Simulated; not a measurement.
# The vacancy V_F (site 2) in CsCaF3 (Pm-3m) at charge −1

Wanted: the geometry of V_F (site 2) at charge −1 in CsCaF3 (Pm-3m), and the states that it brings. We take a cell of 60 host atoms with 1 F taken out.

Method: plane-wave PAW DFT, PBEsol and r2SCAN; relaxation and single points of a defect supercell at fixed charge in a uniform background.

This is a report of a sequence of runs, with most program output left out.

## 1. The starting structure

The cell holds 59 atoms: 12 Cs, 12 Ca and 35 F. Its edges and angles: a = 10.048 Å, b = 12.710 Å, c = 8.987 Å, α = 90.0°, β = 90.0°, γ = 108.4°. It derives from CsCaF3 (space group Pm-3m). Nearest the centre at fractional (0.667, 0.417, 0.500): Ca6 at 2.25 Å, Ca21 at 2.25 Å, F9 at 3.18 Å, F24 at 3.18 Å, Cs45 at 3.18 Å, Cs18 at 3.18 Å, F11 at 3.18 Å, F26 at 3.18 Å. The cell carries charge −1.

Known beforehand: the electronic dielectric constant, 2.41, and the static one, 9.75, from a response run on this crystal (DFPT, PBEsol) at that run's own cell.

The cell's shortest repeat is 9.0 Å.

## 2. Geometry, PBEsol

Each atom starts 0.05 Å or so off its site in a random direction: a symmetric start keeps its symmetry, and would miss off-centre moves and Jahn–Teller distortions. Forces are taken at one point at (¼, ¼, ¼). The cell holds 1 electron more than the neutral one, with a uniform background that keeps it neutral on the whole.

qm1.relax/input.yaml reads:

```yaml
crystal:
  lattice:
    - [8.98746522, 4.49373261, 0.0]
    - [-8.98746522, 8.98746522, 0.0]
    - [0.0, 0.0, 8.98746522]
  atoms:
    - { symbol: Cs, position: [0.0, 0.0, 0.0] }
    - { symbol: Cs, position: [0.33333333, 0.33333333, 0.0] }
    - { symbol: Cs, position: [0.66666667, 0.16666667, 0.0] }
    - { symbol: Ca, position: [0.0, 0.25, 0.25] }
    - { symbol: Ca, position: [0.33333333, 0.08333333, 0.25] }
    - { symbol: Ca, position: [0.66666667, 0.41666667, 0.25] }
    - { symbol: F, position: [0.16666667, 0.16666667, 0.25] }
    - { symbol: F, position: [0.5, 0.0, 0.25] }
    - { symbol: F, position: [0.83333333, 0.33333333, 0.25] }
    - { symbol: F, position: [0.16666667, 0.41666667, 0.25] }
    - { symbol: F, position: [0.5, 0.25, 0.25] }
    - { symbol: F, position: [0.83333333, 0.08333333, 0.25] }
    - { symbol: F, position: [0.0, 0.25, 0.0] }
    - { symbol: F, position: [0.33333333, 0.08333333, 0.0] }
    - { symbol: F, position: [0.66666667, 0.41666667, 0.0] }
    - { symbol: Cs, position: [0.0, 0.0, 0.5] }
    - { symbol: Cs, position: [0.33333333, 0.33333333, 0.5] }
    - { symbol: Cs, position: [0.66666667, 0.16666667, 0.5] }
    - { symbol: Ca, position: [0.0, 0.25, 0.75] }
    - { symbol: Ca, position: [0.33333333, 0.08333333, 0.75] }
    - { symbol: Ca, position: [0.66666667, 0.41666667, 0.75] }
    - { symbol: F, position: [0.16666667, 0.16666667, 0.75] }
    - { symbol: F, position: [0.5, 0.0, 0.75] }
    - { symbol: F, position: [0.83333333, 0.33333333, 0.75] }
    - { symbol: F, position: [0.16666667, 0.41666667, 0.75] }
    - { symbol: F, position: [0.5, 0.25, 0.75] }
    - { symbol: F, position: [0.83333333, 0.08333333, 0.75] }
    - { symbol: F, position: [0.0, 0.25, 0.5] }
    - { symbol: F, position: [0.33333333, 0.08333333, 0.5] }
    - { symbol: Cs, position: [0.0, 0.5, 0.0] }
    - { symbol: Cs, position: [0.33333333, 0.83333333, 0.0] }
    - { symbol: Cs, position: [0.66666667, 0.66666667, 0.0] }
    - { symbol: Ca, position: [0.0, 0.75, 0.25] }
    - { symbol: Ca, position: [0.33333333, 0.58333333, 0.25] }
    - { symbol: Ca, position: [0.66666667, 0.91666667, 0.25] }
    - { symbol: F, position: [0.16666667, 0.66666667, 0.25] }
    - { symbol: F, position: [0.5, 0.5, 0.25] }
    - { symbol: F, position: [0.83333333, 0.83333333, 0.25] }
    - { symbol: F, position: [0.16666667, 0.91666667, 0.25] }
    - { symbol: F, position: [0.5, 0.75, 0.25] }
    - { symbol: F, position: [0.83333333, 0.58333333, 0.25] }
    - { symbol: F, position: [0.0, 0.75, 0.0] }
    - { symbol: F, position: [0.33333333, 0.58333333, 0.0] }
    - { symbol: F, position: [0.66666667, 0.91666667, 0.0] }
    - { symbol: Cs, position: [0.0, 0.5, 0.5] }
    - { symbol: Cs, position: [0.33333333, 0.83333333, 0.5] }
    - { symbol: Cs, position: [0.66666667, 0.66666667, 0.5] }
    - { symbol: Ca, position: [0.0, 0.75, 0.75] }
    - { symbol: Ca, position: [0.33333333, 0.58333333, 0.75] }
    - { symbol: Ca, position: [0.66666667, 0.91666667, 0.75] }
    - { symbol: F, position: [0.16666667, 0.66666667, 0.75] }
    - { symbol: F, position: [0.5, 0.5, 0.75] }
    - { symbol: F, position: [0.83333333, 0.83333333, 0.75] }
    - { symbol: F, position: [0.16666667, 0.91666667, 0.75] }
    - { symbol: F, position: [0.5, 0.75, 0.75] }
    - { symbol: F, position: [0.83333333, 0.58333333, 0.75] }
    - { symbol: F, position: [0.0, 0.75, 0.5] }
    - { symbol: F, position: [0.33333333, 0.58333333, 0.5] }
    - { symbol: F, position: [0.66666667, 0.91666667, 0.5] }
  host:
    repeats: [1, 2, 2]
    atoms:
      - { symbol: Cs, position: [0.0, 0.0, 0.0] }
      - { symbol: Cs, position: [0.33333333, 0.66666667, 0.0] }
      # ... 13 more atoms of the perfect host
total_charge: -1
basis:
  ecutwfc: 420
  xc_grid: 2
hamiltonian:
  xc: pbesol
kpoints:
  mp_grid: { grid: [1, 1, 1], shift: [0.25, 0.25, 0.25] }
scf:
  occupations: { method: fixed }
  max_iter: 80
output:
  forces: true
  charged_corrections:
    epsilon: 2.41
    static_epsilon: 9.75
    defect_position: [0.666667, 0.416667, 0.5]
relax:
  f_tol: 0.02
  max_steps: 80
  random_displacement: { amplitude: 0.05, seed: 1585 }
checkpoint:
  write: "../qm1.relax.run"
  compress: false
  write_wavefunctions: true
  write_every: 100000
```

Launch:

```bash
$ dft run input.yaml --threads 4 --pin off --max-ram 7536MiB --backend cpu --events-out ev --progress --plain --runs-dir out
```

It took 67 s on 4 threads of Arm Neoverse V2, shared host; peak memory 2 GiB.

Step by step:

```
step  energy less that of the first step (eV)  largest force component (eV/Å)
   1                                   0.0000                          0.6704
   2                                  -0.3204                          0.3467
   3                                  -0.5724                          0.1290
   4                                  -0.5817                          0.0216
   5                                  -0.5840                          0.0133
```

The atoms that moved most (Å, from the sites as typed, ahead of the random displacement, the mean shift of all atoms taken out):

```
atom      dx      dy      dz  length
 F11   0.004  -0.027  -0.126   0.129
 F24   0.027  -0.004   0.126   0.129
 F56  -0.003   0.027   0.126   0.129
  F9   0.027  -0.002  -0.125   0.128
 F52  -0.027   0.003   0.124   0.127
 F37  -0.026   0.005  -0.124   0.127
 F41   0.001   0.027  -0.121   0.124
 F26  -0.002  -0.027   0.121   0.124
```

The largest force component ends at 0.0133 eV/Å, within the tolerance of 0.02 eV/Å. The energy fell by 0.58 eV, counted from the randomly displaced start.

The atoms nearest to the centre after the run:

```
atom  distance (Å)
Ca21         2.181
 Ca6         2.187
Cs47         3.210
Cs18         3.215
Cs45         3.219
Cs17         3.221
 F26         3.282
 F56         3.282
 F52         3.283
 F24         3.284
 F41         3.284
 F37         3.287
  F9         3.289
 F11         3.291
```

## 3. Levels and charges at this geometry

The relaxed structure is kept and the sampling changed to a 2×2×2 shifted mesh. This run also reports how far each state near the gap is spread.

The sampling is now a 2×2×2 shifted mesh.

qm1.point/input.yaml reads:

```yaml
crystal:
  checkpoint: "../qm1.relax.run"
  host: checkpoint
total_charge: -1
basis:
  ecutwfc: 420
  xc_grid: 2
hamiltonian:
  xc: pbesol
kpoints:
  mp_grid: { grid: [2, 2, 2], shift: [0.5, 0.5, 0.5] }
scf:
  occupations: { method: fermi_dirac, width: 0.01 }
  max_iter: 80
output:
  forces: true
  eigenvalues: true
  charged_corrections:
    epsilon: 2.41
    static_epsilon: 9.75
    defect_position: [0.666667, 0.416667, 0.5]
  eigenstates: { localisation: true }
  populations: true
  band_densities: [{ bands: [v1, v1] }, { bands: [c1, c1] }]
  write_density: true
  write_potential: true
  volumetric_format: npy
  elf: true
checkpoint:
  read: "../qm1.relax.run"
  write: "../qm1.point.run"
  compress: false
  write_wavefunctions: false
  write_every: 100000
```

Wall time 94 s (4 threads); peak memory 5.2 GiB; 6.1 min of CPU time.

Under PBEsol at a 2×2×2 shifted mesh the largest force component on this structure is 0.03 eV/Å.

States next to the filling edge at the first k-point, on the run's own zero (eigenstates.tsv). The participation number counts the atoms that a state is spread over, of 59; bands count from 0.

```
spin  band  energy (eV)  occupation  participation  largest share on  share
both   231        2.546        2.00           20.9               F52   0.09
both   232        2.554        2.00           17.3               F15   0.13
both   233        2.579        2.00           16.0                F9   0.09
both   234        2.799        2.00            2.0               F15   0.70
both   235        2.805        2.00            2.0               F15   0.69
both   236        9.216        2.00            7.8               Ca6   0.23
both   237       10.408        0.00           51.1              Cs17   0.03
both   238       10.764        0.00           32.3               Ca6   0.07
both   239       10.917        0.00           22.9               Ca6   0.09
both   240       11.041        0.00           33.3               Ca6   0.07
both   241       11.153        0.00           41.1               Ca6   0.05
```

Under PBEsol at the first k-point of a 2×2×2 shifted mesh, the highest filled state is spread over 8 of 59 atoms, and the lowest empty one, 1.19 eV above it, is spread over 51 of 59 atoms.

Löwdin populations of the atoms near the centre, and their excess over far atoms of the same element, which can also hold differences between inequivalent host sites (the log counts sites from 0):

```
atom  distance from the centre (Å)  electrons  excess
Ca21                          2.18      8.512   0.250
 Ca6                          2.19      8.512   0.250
Cs47                          3.21      8.249   0.129
Cs18                          3.21      8.250   0.129
Cs45                          3.22      8.251   0.130
Cs17                          3.22      8.251   0.130
 F26                          3.28      7.774   0.006
 F56                          3.28      7.774   0.006
```

Smooth density of the highest filled band in the bc plane at fractional x = 0.667, through the centre, with atoms of Cs and Ca and F within 0.45 Å of it.

Ten steps, logarithmic in the rise over the least value, from '0' (-0.002 Å⁻³) to '9' (0.095 Å⁻³), each cell a mean:
```
222222222222236852222222222222222222
222222222222234432222222222222222222
222222222222344543322222222222222222
222222222222357764322222222222222222
222222222222247863222222222222222222
222222222222357764222222222222222222
222222222333368875233222222222222222
232222222345545544544322222222222222
333322332456788887765323322333322222
344433552467899999875335433443322222
345533553578999999876346424554323332
345640453578999999886345215654346653
345541553578999999886355325654335552
345433553478899999876346434544322222
334323442467889998765334423333322222
333222222456666666654322222333222222
222222222334356764343322222222222222
222222222222368875222222222222222222
222222222222247863222222222222222222
222222222222357864322222222222222222
222222222223346654322222222222222222
222222222222333433222222222222222222
222222222222235642222222222222222222
222222222222236852222222222222222322
```
Columns run along b (12.7 Å), rows up along c (9.0 Å). Atoms in or near the plane, at fractional coordinates: Cs at (0.17, 0.00), Ca at (0.42, 0.26), F at (0.42, 0.00), Cs at (0.16, 0.50), Ca at (0.42, 0.74), Cs at (0.66, 0.00), Ca at (0.92, 0.25), F at (0.92, 0.00), Cs at (0.67, 0.50), Ca at (0.92, 0.75), F at (0.92, 0.50).

Smooth density of the lowest empty band in the bc plane at fractional x = 0.667, through the centre, with atoms of Cs and Ca and F within 0.45 Å of it.

Ten steps, logarithmic in the rise over the least value, from '0' (0.01 × 1e-2 Å⁻³) to '9' (1.70 × 1e-2 Å⁻³), each cell a mean:
```
442377654022116740221255676034328961
554146653232102310232245663245423423
555422223333112321233322212455542134
565554444433247863234444445566542224
556666555443369984334455666665425643
456666665443468985444556666655337752
455666665444467775444556666655436752
555556655444556665444455655555533324
555434444455678877654444433455542134
444345542456788887765325544345431023
345677653567788888776445677544326741
345886454577888888776545588753249971
345787554567888888776445578644238861
444566642467788888765335666444423323
554323443456778887654334422455532134
555555554445567776544455555555531124
555666665444456665444556666555425643
456666665444468875444556666655337752
556666655443469985334556666665436752
566655554443258973334445555665533434
565532233333225541233332234556542135
554224432333101200233234441355531124
453267653122104530232246675145416742
442477554022126750221145677134339971
```
Columns run along b (12.7 Å), rows up along c (9.0 Å). Atoms in or near the plane, at fractional coordinates: Cs at (0.17, 0.00), Ca at (0.42, 0.26), F at (0.42, 0.00), Cs at (0.16, 0.50), Ca at (0.42, 0.74), Cs at (0.66, 0.00), Ca at (0.92, 0.25), F at (0.92, 0.00), Cs at (0.67, 0.50), Ca at (0.92, 0.75), F at (0.92, 0.50).

ELF in the bc plane at fractional x = 0.667, through the centre, with atoms of Cs and Ca and F within 0.45 Å of it. It is the smooth field of the valence electrons, not physical close to the nuclei.

Ten even steps from '0' (0.01) to '9' (0.99), each cell a mean:
```
204883148830477676105872158720477677
103788788720257764004887788610257764
001478887300012210001588886200011210
000035642000024431000135642000025541
000000100000168885000000100000278885
100000000000388787100000000000388787
100000000000388887100000000000388886
000013320000168874000012320000157873
000368874100013420000268875100001110
003788888411222223212688888510134542
105885478622688888414885468720377776
116860048732799999524871038830476577
116872158722799999524883148830477676
004887788512555555313788788720257764
001588886200111211101478887300011210
000136642000036752000035652000024541
000000000000278886000000100000278885
100000000000488787100000000000388787
100000000000378886000000000000388886
000013320000047762000013320000157763
000267874100001110000267874100012210
002688888510134542002788888400134442
104886468720377776105885478710377776
205871028830476577216860048720476577
```
Columns run along b (12.7 Å), rows up along c (9.0 Å). Atoms in or near the plane, at fractional coordinates: Cs at (0.17, 0.00), Ca at (0.42, 0.26), F at (0.42, 0.00), Cs at (0.16, 0.50), Ca at (0.42, 0.74), Cs at (0.66, 0.00), Ca at (0.92, 0.25), F at (0.92, 0.00), Cs at (0.67, 0.50), Ca at (0.92, 0.75), F at (0.92, 0.50).

## 4. Single point, r2SCAN

r2SCAN on the same structure is run to see how far the result rests on the functional, though not on the errors that semilocal functionals share; the sampling changes too, to one point at (¼, ¼, ¼), so differences hold both changes.

The sampling is now one point at (¼, ¼, ¼).

qm1.r2scan/input.yaml reads:

```yaml
crystal:
  checkpoint: "../qm1.relax.run"
  host: checkpoint
total_charge: -1
basis:
  ecutwfc: 500
  xc_grid: 2
hamiltonian:
  xc: r2scan
kpoints:
  mp_grid: { grid: [1, 1, 1], shift: [0.25, 0.25, 0.25] }
scf:
  occupations: { method: fermi_dirac, width: 0.01 }
  max_iter: 80
output:
  forces: true
  eigenvalues: true
  charged_corrections:
    epsilon: 2.41
    static_epsilon: 9.75
    defect_position: [0.666667, 0.416667, 0.5]
checkpoint:
  write: "../qm1.r2scan.run"
  compress: false
  write_wavefunctions: false
  write_every: 100000
```

Elapsed: 36 s, on 4 threads; peak memory 2.6 GiB.

Under r2SCAN at one point at (¼, ¼, ¼) the largest force component on this structure is 0.14 eV/Å, so it isn't at rest in these settings. Filled and empty levels lie 1.46 eV apart, against 1.15 eV under PBEsol at the same k-points.

From the caveats of place-levels on the PBEsol run of this state at a 2×2×2 shifted mesh, each cut to its opening words:

- charge −1: its displacements don't fall off away from the defect: farther atoms stand 0.049 Å off the host's places

## 5. Summary of results

```
charge                                                                 : −1
total moment                                                           : none, the run has no spin polarisation
energy gained in the first finished relaxation of this state as set up : 0.58 eV, from the randomly displaced start
largest displacement from the ideal sites (PBEsol)                     : 0.13 Å
atoms nearest to the centre (PBEsol)                                   : Ca 2.18, Ca 2.19, Cs 3.21, Cs 3.21, Cs 3.22, Cs 3.22 Å
correction by place-levels, image charge and alignment (PBEsol)        : 0.26 eV
highest filled state at the first k-point                              : spread over 8 of 59 atoms
lowest empty state at the first k-point                                : 1.19 eV above it, spread over 51 of 59 atoms
```

What this shows: At charge −1 the cell relaxes by 0.58 eV from its start (a figure that depends in part on that start) in its first finished relaxation; after the last one (PBEsol) atoms stand up to 0.13 Å from the ideal sites; at the first k-point the highest filled state is spread over 8 of 59 atoms and the lowest empty one lies 1.19 eV above it. place-levels (PBEsol) holds charge −1 at 0 μB, and puts (0/−1) at 6.86 eV above the valence top, with a gap of 7.10 eV. The energy fell by 0.584 eV from the randomly displaced start; against the sites as typed, F11 ends farthest off, by 0.13 Å, once the mean shift is taken out. Against a neutral run at the same places, place-levels reads the difference in charge as narrow (1.34 Å where it is widest against the cell, wide from 1.65 Å); the carrier so read can be that of either run. What this leaves open: the images are only 9.0 Å apart; PBEsol makes the gap too small and tends to spread out bound carriers; spin–orbit coupling, which can matter with heavy atoms, is left out.

[Logs are printed without paths, hosts, clocks, repeated set-up lines and the standing remarks that a program may print on its own settings, such as how far it seeks lower states.]

[Hosts, paths, dates, database ids (printed as entryN), source tags and the programs' standing remarks are cut or masked in the printed files.]

[A defect's name tells the site on which it was built; relaxed atoms can leave that site.]

[For some hosts the program warned that the k-mesh of the response run may be too coarse for force constants and the static dielectric constant; such warnings are not shown here.]
